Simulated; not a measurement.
# LaMnO3: parallel and opposed starts

Does LaMnO3 prefer parallel or opposed moments?

Method: PBE with U = 4 eV on Mn d; plane-wave spin-polarised DFT, collinear, default PAW files, self-consistent single point.

Report form: the programs' logs are mostly left out.

## (1) The structure

It takes space group R-3c (No. 167, trigonal). Conventional cell: a = 5.501 Å, b = 5.501 Å, c = 13.276 Å, α = 90.00°, β = 90.00°, γ = 120.00°. Nearest to La lie 12 O at 2.44 to 3.06 Å. Nearest to Mn lie 6 O at 1.96 Å. Nearest to O lie 2 Mn at 1.96 Å and 4 La at 2.44 to 3.06 Å. Farther neighbours and most contacts between anions are not listed.

## (2) Order 1, typed as ferro ++

A self-consistent run from these starting moments shows which magnetic state they lead to.

All moments start parallel, the simplest order.

Contents of input.yaml:

```yaml
crystal:
  lattice:
    - [2.7504, 1.5879441804, 4.4253333333]
    - [-2.7504, 1.5879441804, 4.4253333333]
    - [0.0, -3.1758883608, 4.4253333333]
  atoms:
    - { symbol: La, position: [0.75, 0.75, 0.75] }
    - { symbol: La, position: [0.25, 0.25, 0.25] }
    - { symbol: Mn, position: [0.0, 0.0, 0.0], spin: 4.5 }
    - { symbol: Mn, position: [0.5, 0.5, 0.5], spin: 4.5 }
    - { symbol: O, position: [0.8067, 0.6933, 0.25] }
    - { symbol: O, position: [0.25, 0.8067, 0.6933] }
    - { symbol: O, position: [0.6933, 0.25, 0.8067] }
    - { symbol: O, position: [0.1933, 0.3067, 0.75] }
    - { symbol: O, position: [0.75, 0.1933, 0.3067] }
    - { symbol: O, position: [0.3067, 0.75, 0.1933] }
magnetization:
  spin_polarized: true
kpoints:
  mp_grid: { grid: [8, 8, 8] }
hamiltonian:
  xc: pbe
  hubbard: { sites: [{ species: Mn, l: d, u_eff: 4.0 }] }
scf:
  occupations: { method: fermi_dirac, width: 0.05 }
checkpoint:
  write: ground.run
  compress: false
  write_wavefunctions: false
  write_every: 100000
```

The run is started by

```bash
dft run input.yaml --threads 4 --pin off --max-ram 15360MiB --backend cpu --events-out ev --progress --plain --runs-dir out
```

Run time: 31 s. Hardware: 4 threads of Arm Neoverse V1, shared host; peak memory 1.2 GiB.

Site moment by atom:

```csv
atom,site moment (μB)
La1,0.01
La2,0.01
Mn3,3.46
Mn4,3.46
O5,-0.01
O6,-0.01
O7,-0.01
O8,-0.01
O9,-0.01
O10,-0.01
```

The run ends ferromagnetic, with moments up to 3.46 μB.

## (3) Start 2: antiferro q=(0,0,1/2) +−+−

Wavevectors q are in fractions of the reciprocal vectors of the first cell as typed.

Now an order with opposed moments, at the same cutoff and smearing.

The shells start from the occupation matrices of the lowest run so far, in the hope that the orders share one orbital state.

This order needs a doubled cell of 20 atoms.

Contents of input.yaml:

```yaml
crystal:
  lattice:
    - [2.7504, 1.5879441804, 4.4253333333]
    - [-2.7504, 1.5879441804, 4.4253333333]
    - [0.0, -6.3517767216, 8.8506666666]
  atoms:
    - { symbol: La, position: [0.75, 0.75, 0.375] }
    - { symbol: La, position: [0.75, 0.75, 0.875] }
    - { symbol: La, position: [0.25, 0.25, 0.125] }
    - { symbol: La, position: [0.25, 0.25, 0.625] }
    - { symbol: Mn, position: [0.0, 0.0, 0.0], spin: 4.5 }
    - { symbol: Mn, position: [0.0, 0.0, 0.5], spin: -4.5 }
    - { symbol: Mn, position: [0.5, 0.5, 0.25], spin: 4.5 }
    - { symbol: Mn, position: [0.5, 0.5, 0.75], spin: -4.5 }
    - { symbol: O, position: [0.8067, 0.6933, 0.125] }
    - { symbol: O, position: [0.8067, 0.6933, 0.625] }
    - { symbol: O, position: [0.25, 0.8067, 0.34665] }
    - { symbol: O, position: [0.25, 0.8067, 0.84665] }
    - { symbol: O, position: [0.6933, 0.25, 0.40335] }
    - { symbol: O, position: [0.6933, 0.25, 0.90335] }
    - { symbol: O, position: [0.1933, 0.3067, 0.375] }
    - { symbol: O, position: [0.1933, 0.3067, 0.875] }
    - { symbol: O, position: [0.75, 0.1933, 0.15335] }
    - { symbol: O, position: [0.75, 0.1933, 0.65335] }
    - { symbol: O, position: [0.3067, 0.75, 0.09665] }
    - { symbol: O, position: [0.3067, 0.75, 0.59665] }
magnetization:
  spin_polarized: true
kpoints:
  mp_grid: { grid: [8, 8, 4] }
hamiltonian:
  xc: pbe
  hubbard:
    occupation_matrices:
      a2_more:
        matrix:
          - [0.9934, 0.0, 0.0, 0.0, 0.0]
          - [0.0, 0.8493, 0.0, 0.0651, -0.0844]
          - [0.0, 0.0, 0.8493, -0.0844, -0.0651]
          - [0.0, 0.0651, -0.0844, 0.9159, 0.0]
          - [0.0, -0.0844, -0.0651, 0.0, 0.9159]
      a2_less:
        matrix:
          - [0.0707, 0.0, 0.0, 0.0, 0.0]
          - [0.0, 0.1471, 0.0, -0.0269, 0.0494]
          - [0.0, 0.0, 0.1471, 0.0494, 0.0269]
          - [0.0, -0.0269, 0.0494, 0.111, 0.0]
          - [0.0, 0.0494, 0.0269, 0.0, 0.111]
      a3_more:
        matrix:
          - [0.9934, 0.0, 0.0, 0.0, 0.0]
          - [0.0, 0.8493, 0.0, -0.0651, -0.0844]
          - [0.0, 0.0, 0.8493, -0.0844, 0.0651]
          - [0.0, -0.0651, -0.0844, 0.9159, 0.0]
          - [0.0, -0.0844, 0.0651, 0.0, 0.9159]
      a3_less:
        matrix:
          - [0.0707, 0.0, 0.0, 0.0, 0.0]
          - [0.0, 0.1471, 0.0, 0.0269, 0.0494]
          - [0.0, 0.0, 0.1471, 0.0494, -0.0269]
          - [0.0, 0.0269, 0.0494, 0.111, 0.0]
          - [0.0, 0.0494, -0.0269, 0.0, 0.111]
    sites:
      - { site: 4, l: d, u_eff: 4.0, starting_ns: [{ spin: up, occupation_matrix: a2_more }, { spin: down, occupation_matrix: a2_less }] }
      - { site: 5, l: d, u_eff: 4.0, starting_ns: [{ spin: up, occupation_matrix: a2_less }, { spin: down, occupation_matrix: a2_more }] }
      - { site: 6, l: d, u_eff: 4.0, starting_ns: [{ spin: up, occupation_matrix: a3_more }, { spin: down, occupation_matrix: a3_less }] }
      - { site: 7, l: d, u_eff: 4.0, starting_ns: [{ spin: up, occupation_matrix: a3_less }, { spin: down, occupation_matrix: a3_more }] }
scf:
  occupations: { method: fermi_dirac, width: 0.05 }
  lower_state_search: "off"
checkpoint:
  write: ground.run
  compress: false
  write_wavefunctions: false
  write_every: 100000
```

Wall time 3.9 min (4 threads); peak memory 3.8 GiB; 16 min of CPU time.

Site moment by atom:

```csv
atom,site moment (μB)
La1,0.00
La2,0.00
La3,0.01
La4,-0.01
Mn5,3.40
Mn6,-3.40
Mn7,3.40
Mn8,-3.40
O9,-0.05
O10,0.05
O11,0.01
O12,-0.01
O13,-0.01
O14,0.01
O15,0.00
O16,0.00
O17,-0.05
O18,0.05
O19,-0.05
O20,0.05
```

The run ends antiferromagnetic, with moments up to 3.40 μB, 28.7 meV an atom above the first run in free energy.

## (4) Start 3: antiferro +−

The density is converged from the given moments; the state reached depends on that start.

To compare like with like, the orbital state of the lowest run so far is carried over.

Contents of input.yaml:

```yaml
crystal:
  lattice:
    - [2.7504, 1.5879441804, 4.4253333333]
    - [-2.7504, 1.5879441804, 4.4253333333]
    - [0.0, -3.1758883608, 4.4253333333]
  atoms:
    - { symbol: La, position: [0.75, 0.75, 0.75] }
    - { symbol: La, position: [0.25, 0.25, 0.25] }
    - { symbol: Mn, position: [0.0, 0.0, 0.0], spin: 4.5 }
    - { symbol: Mn, position: [0.5, 0.5, 0.5], spin: -4.5 }
    - { symbol: O, position: [0.8067, 0.6933, 0.25] }
    - { symbol: O, position: [0.25, 0.8067, 0.6933] }
    - { symbol: O, position: [0.6933, 0.25, 0.8067] }
    - { symbol: O, position: [0.1933, 0.3067, 0.75] }
    - { symbol: O, position: [0.75, 0.1933, 0.3067] }
    - { symbol: O, position: [0.3067, 0.75, 0.1933] }
magnetization:
  spin_polarized: true
kpoints:
  mp_grid: { grid: [8, 8, 8] }
hamiltonian:
  xc: pbe
  hubbard:
    occupation_matrices:
      a2_more:
        matrix:
          - [0.9934, 0.0, 0.0, 0.0, 0.0]
          - [0.0, 0.8493, 0.0, 0.0651, -0.0844]
          - [0.0, 0.0, 0.8493, -0.0844, -0.0651]
          - [0.0, 0.0651, -0.0844, 0.9159, 0.0]
          - [0.0, -0.0844, -0.0651, 0.0, 0.9159]
      a2_less:
        matrix:
          - [0.0707, 0.0, 0.0, 0.0, 0.0]
          - [0.0, 0.1471, 0.0, -0.0269, 0.0494]
          - [0.0, 0.0, 0.1471, 0.0494, 0.0269]
          - [0.0, -0.0269, 0.0494, 0.111, 0.0]
          - [0.0, 0.0494, 0.0269, 0.0, 0.111]
      a3_more:
        matrix:
          - [0.9934, 0.0, 0.0, 0.0, 0.0]
          - [0.0, 0.8493, 0.0, -0.0651, -0.0844]
          - [0.0, 0.0, 0.8493, -0.0844, 0.0651]
          - [0.0, -0.0651, -0.0844, 0.9159, 0.0]
          - [0.0, -0.0844, 0.0651, 0.0, 0.9159]
      a3_less:
        matrix:
          - [0.0707, 0.0, 0.0, 0.0, 0.0]
          - [0.0, 0.1471, 0.0, 0.0269, 0.0494]
          - [0.0, 0.0, 0.1471, 0.0494, -0.0269]
          - [0.0, 0.0269, 0.0494, 0.111, 0.0]
          - [0.0, 0.0494, -0.0269, 0.0, 0.111]
    sites:
      - { site: 2, l: d, u_eff: 4.0, starting_ns: [{ spin: up, occupation_matrix: a2_more }, { spin: down, occupation_matrix: a2_less }] }
      - { site: 3, l: d, u_eff: 4.0, starting_ns: [{ spin: up, occupation_matrix: a3_less }, { spin: down, occupation_matrix: a3_more }] }
scf:
  occupations: { method: fermi_dirac, width: 0.05 }
  lower_state_search: "off"
checkpoint:
  write: ground.run
  compress: false
  write_wavefunctions: false
  write_every: 100000
```

The job ended after 36 s (4 threads; peak memory 1.4 GiB; 2.3 min of CPU time).

Site moment by atom:

```csv
atom,site moment (μB)
La1,0.00
La2,0.00
Mn3,3.28
Mn4,-3.28
O5,0.00
O6,0.00
O7,0.00
O8,0.00
O9,0.00
O10,0.00
```

The program warns that the typed orbital occupations were not kept in this run.

The run ends antiferromagnetic, with moments up to 3.28 μB, 110 meV an atom above the first run in free energy.

## (5) Start 4: antiferro q=(1/2,1/2,1/2) +−+−

To compare like with like, the orbital state of the lowest run so far is carried over.

The cell is doubled to 20 atoms to hold this order.

Contents of input.yaml:

```yaml
crystal:
  lattice:
    - [5.5008, 3.1758883608, 8.8506666666]
    - [0.0, 3.1758883608, 8.8506666666]
    - [2.7504, -1.5879441804, 8.8506666666]
  atoms:
    - { symbol: La, position: [0.625, 0.75, 0.75] }
    - { symbol: La, position: [0.125, 0.75, 0.75] }
    - { symbol: La, position: [0.875, 0.25, 0.25] }
    - { symbol: La, position: [0.375, 0.25, 0.25] }
    - { symbol: Mn, position: [0.0, 0.0, 0.0], spin: 4.5 }
    - { symbol: Mn, position: [0.5, 0.0, 0.0], spin: -4.5 }
    - { symbol: Mn, position: [0.75, 0.5, 0.5], spin: 4.5 }
    - { symbol: Mn, position: [0.25, 0.5, 0.5], spin: -4.5 }
    - { symbol: O, position: [0.9317, 0.6933, 0.25] }
    - { symbol: O, position: [0.4317, 0.6933, 0.25] }
    - { symbol: O, position: [0.375, 0.8067, 0.6933] }
    - { symbol: O, position: [0.875, 0.8067, 0.6933] }
    - { symbol: O, position: [0.8183, 0.25, 0.8067] }
    - { symbol: O, position: [0.3183, 0.25, 0.8067] }
    - { symbol: O, position: [0.5683, 0.3067, 0.75] }
    - { symbol: O, position: [0.0683, 0.3067, 0.75] }
    - { symbol: O, position: [0.125, 0.1933, 0.3067] }
    - { symbol: O, position: [0.625, 0.1933, 0.3067] }
    - { symbol: O, position: [0.6817, 0.75, 0.1933] }
    - { symbol: O, position: [0.1817, 0.75, 0.1933] }
magnetization:
  spin_polarized: true
kpoints:
  mp_grid: { grid: [4, 8, 8] }
hamiltonian:
  xc: pbe
  hubbard:
    occupation_matrices:
      a2_more:
        matrix:
          - [0.9934, 0.0, 0.0, 0.0, 0.0]
          - [0.0, 0.8493, 0.0, 0.0651, -0.0844]
          - [0.0, 0.0, 0.8493, -0.0844, -0.0651]
          - [0.0, 0.0651, -0.0844, 0.9159, 0.0]
          - [0.0, -0.0844, -0.0651, 0.0, 0.9159]
      a2_less:
        matrix:
          - [0.0707, 0.0, 0.0, 0.0, 0.0]
          - [0.0, 0.1471, 0.0, -0.0269, 0.0494]
          - [0.0, 0.0, 0.1471, 0.0494, 0.0269]
          - [0.0, -0.0269, 0.0494, 0.111, 0.0]
          - [0.0, 0.0494, 0.0269, 0.0, 0.111]
      a3_more:
        matrix:
          - [0.9934, 0.0, 0.0, 0.0, 0.0]
          - [0.0, 0.8493, 0.0, -0.0651, -0.0844]
          - [0.0, 0.0, 0.8493, -0.0844, 0.0651]
          - [0.0, -0.0651, -0.0844, 0.9159, 0.0]
          - [0.0, -0.0844, 0.0651, 0.0, 0.9159]
      a3_less:
        matrix:
          - [0.0707, 0.0, 0.0, 0.0, 0.0]
          - [0.0, 0.1471, 0.0, 0.0269, 0.0494]
          - [0.0, 0.0, 0.1471, 0.0494, -0.0269]
          - [0.0, 0.0269, 0.0494, 0.111, 0.0]
          - [0.0, 0.0494, -0.0269, 0.0, 0.111]
    sites:
      - { site: 4, l: d, u_eff: 4.0, starting_ns: [{ spin: up, occupation_matrix: a2_more }, { spin: down, occupation_matrix: a2_less }] }
      - { site: 5, l: d, u_eff: 4.0, starting_ns: [{ spin: up, occupation_matrix: a2_less }, { spin: down, occupation_matrix: a2_more }] }
      - { site: 6, l: d, u_eff: 4.0, starting_ns: [{ spin: up, occupation_matrix: a3_more }, { spin: down, occupation_matrix: a3_less }] }
      - { site: 7, l: d, u_eff: 4.0, starting_ns: [{ spin: up, occupation_matrix: a3_less }, { spin: down, occupation_matrix: a3_more }] }
scf:
  occupations: { method: fermi_dirac, width: 0.05 }
  lower_state_search: "off"
checkpoint:
  write: ground.run
  compress: false
  write_wavefunctions: false
  write_every: 100000
```

It took 46 s on 4 threads; peak memory 1.9 GiB.

The run ends antiferromagnetic, with moments up to 3.40 μB, 28.3 meV an atom above the first run in free energy.

## (6) Run 5 (antiferro q=(0,1/2,1/2) +−−+)

The shells start from the occupation matrices of the lowest run so far, in the hope that the orders share one orbital state.

This order needs a doubled cell of 20 atoms.

This run holds the same structure in another cell (a 10.894 → 5.447 Å, b 9.403 → 10.894 Å, α 34.0 → 30.3°, β 30.3 → 55.4°, γ 30.3 → 60.7°).

Contents of input.yaml:

```yaml
crystal:
  lattice:
    - [2.7504, 1.5879441804, 4.4253333333]
    - [-5.5008, 3.1758883608, 8.8506666666]
    - [-2.7504, -1.5879441804, 8.8506666666]
  atoms:
    - { symbol: La, position: [0.75, 0.0, 0.75] }
    - { symbol: La, position: [0.75, 0.5, 0.75] }
    - { symbol: La, position: [0.25, 0.0, 0.25] }
    - { symbol: La, position: [0.25, 0.5, 0.25] }
    - { symbol: Mn, position: [0.0, 0.0, 0.0], spin: 4.5 }
    - { symbol: Mn, position: [0.0, 0.5, 0.0], spin: -4.5 }
    - { symbol: Mn, position: [0.5, 0.0, 0.5], spin: -4.5 }
    - { symbol: Mn, position: [0.5, 0.5, 0.5], spin: 4.5 }
    - { symbol: O, position: [0.8067, 0.22165, 0.25] }
    - { symbol: O, position: [0.8067, 0.72165, 0.25] }
    - { symbol: O, position: [0.25, 0.0567, 0.6933] }
    - { symbol: O, position: [0.25, 0.5567, 0.6933] }
    - { symbol: O, position: [0.6933, 0.72165, 0.8067] }
    - { symbol: O, position: [0.6933, 0.22165, 0.8067] }
    - { symbol: O, position: [0.1933, 0.77835, 0.75] }
    - { symbol: O, position: [0.1933, 0.27835, 0.75] }
    - { symbol: O, position: [0.75, 0.9433, 0.3067] }
    - { symbol: O, position: [0.75, 0.4433, 0.3067] }
    - { symbol: O, position: [0.3067, 0.27835, 0.1933] }
    - { symbol: O, position: [0.3067, 0.77835, 0.1933] }
magnetization:
  spin_polarized: true
kpoints:
  mp_grid: { grid: [8, 4, 8] }
hamiltonian:
  xc: pbe
  hubbard:
    occupation_matrices:
      a2_more:
        matrix:
          - [0.9934, 0.0, 0.0, 0.0, 0.0]
          - [0.0, 0.8493, 0.0, 0.0651, -0.0844]
          - [0.0, 0.0, 0.8493, -0.0844, -0.0651]
          - [0.0, 0.0651, -0.0844, 0.9159, 0.0]
          - [0.0, -0.0844, -0.0651, 0.0, 0.9159]
      a2_less:
        matrix:
          - [0.0707, 0.0, 0.0, 0.0, 0.0]
          - [0.0, 0.1471, 0.0, -0.0269, 0.0494]
          - [0.0, 0.0, 0.1471, 0.0494, 0.0269]
          - [0.0, -0.0269, 0.0494, 0.111, 0.0]
          - [0.0, 0.0494, 0.0269, 0.0, 0.111]
      a3_more:
        matrix:
          - [0.9934, 0.0, 0.0, 0.0, 0.0]
          - [0.0, 0.8493, 0.0, -0.0651, -0.0844]
          - [0.0, 0.0, 0.8493, -0.0844, 0.0651]
          - [0.0, -0.0651, -0.0844, 0.9159, 0.0]
          - [0.0, -0.0844, 0.0651, 0.0, 0.9159]
      a3_less:
        matrix:
          - [0.0707, 0.0, 0.0, 0.0, 0.0]
          - [0.0, 0.1471, 0.0, 0.0269, 0.0494]
          - [0.0, 0.0, 0.1471, 0.0494, -0.0269]
          - [0.0, 0.0269, 0.0494, 0.111, 0.0]
          - [0.0, 0.0494, -0.0269, 0.0, 0.111]
    sites:
      - { site: 4, l: d, u_eff: 4.0, starting_ns: [{ spin: up, occupation_matrix: a2_more }, { spin: down, occupation_matrix: a2_less }] }
      - { site: 5, l: d, u_eff: 4.0, starting_ns: [{ spin: up, occupation_matrix: a2_less }, { spin: down, occupation_matrix: a2_more }] }
      - { site: 6, l: d, u_eff: 4.0, starting_ns: [{ spin: up, occupation_matrix: a3_less }, { spin: down, occupation_matrix: a3_more }] }
      - { site: 7, l: d, u_eff: 4.0, starting_ns: [{ spin: up, occupation_matrix: a3_more }, { spin: down, occupation_matrix: a3_less }] }
scf:
  occupations: { method: fermi_dirac, width: 0.05 }
  lower_state_search: "off"
checkpoint:
  write: ground.run
  compress: false
  write_wavefunctions: false
  write_every: 100000
```

The job ended after 75 s (4 threads; peak memory 3.8 GiB).

The run ends antiferromagnetic, with moments up to 3.42 μB, 26.7 meV an atom above the first run in free energy.

## (7) Energies of the orders

Lowest of the starts tried; no proof of the ground state. Ranking, by row:

```csv
typed order,final state,order kept,energy over the lowest (meV an atom),energy (meV a magnetic atom),largest moment (μB),net moment (μB a cell),atoms
ferro ++,ferromagnetic,yes,0,0,3.458,8,10
"antiferro q=(0,1/2,1/2) +--+",antiferromagnetic,yes,26.68,133.4,3.419,0,20
"antiferro q=(1/2,1/2,1/2) +-+-",antiferromagnetic,yes,28.34,141.7,3.403,0,20
"antiferro q=(0,0,1/2) +-+-",antiferromagnetic,yes,28.69,143.4,3.403,0,20
antiferro +-,antiferromagnetic,yes,109.6,548.2,3.284,0,10
```

## (8) Do the couplings give these energies?

Couplings from a run on the lowest state (constrained moments), the nearest shells, then any above a tenth of the largest J:

```csv
pair,distance (Å),mean J (meV),range within the shell (meV)
Mn–Mn,3.87,19.4,0
Mn–Mn,5.45,0.0898,0
Mn–Mn,5.50,0.112,0
Mn–Mn,6.64,-0.0185,0
Mn–Mn,6.73,-0.00500,0
Mn–Mn,7.74,1.13,0
Mn–Mn,8.62,-0.00368,0
Mn–Mn,8.69,-0.0277,0
```

With E = −Σ J e·e over ordered pairs, summed pair by pair out to 11.61 Å, the orders cost (meV a magnetic atom):

```csv
typed order,self-consistent,from the couplings
ferro ++,0.0,0.0
"antiferro q=(0,1/2,1/2) +--+",133.4,78.3
"antiferro q=(1/2,1/2,1/2) +-+-",141.7,129.7
"antiferro q=(0,0,1/2) +-+-",143.4,129.8
antiferro +-,548.2,229.9
```

## (9) Outcome

```json
{
  "lowest state found": "ferromagnetic (typed ferro ++)",
  "largest site moment in that state": "3.46 μB",
  "net moment a cell in that state": "8 μB",
  "next state": "antiferromagnetic, 133 meV a magnetic atom higher"
}
```

Of the runs that finished, the ferromagnetic state from the start «ferro ++» lies lowest, with moments up to 3.46 μB, 133 meV a magnetic atom below the next, an antiferromagnetic state. The moments on Mn change by no more than 6 % between the orders, so they keep their size. Some runs did not keep the orbital occupations they were started from; how far that moves their energies was not tested. The couplings rank the orders as the self-consistent runs do; the largest miss is 318 meV, on an order at 548 meV.

To bear in mind: Only free energies at a smearing of 0.05 eV are compared; with states at the Fermi level the differences shift at zero width. Only 5 distinct end states were reached, which is no proof of the ground state: further patterns and wavevectors are not in the ranking. The cell is a database entry; whether it is the phase that this substance takes at low temperature was not checked, so the results belong to this structure alone. This state has no gap, for one spin at least. Whether the real crystal is a metal was not checked: correlation or a distortion that this level or cell lacks can open a gap in such compounds, and a U can create order in a metal. The orders lie much further apart than the couplings allow: they ended in unlike orbital states under U, so the ranking is not one of magnetic orders alone and the state may not be the lowest.

[Logs and program files are shortened in this print: banners, set-up blocks, solver, clock and traceback lines can be left out without a mark of their own.]

[Logs are printed without paths, hosts, clocks, repeated set-up lines and the standing remarks that a program may print on its own settings, such as how far it seeks lower states.]

[Hosts, paths, dates, database ids (printed as entryN), source tags and the programs' standing remarks are cut or masked in the printed files.]

[Where a cell is said to come from a database of computed structures, the database is the Materials Project.]
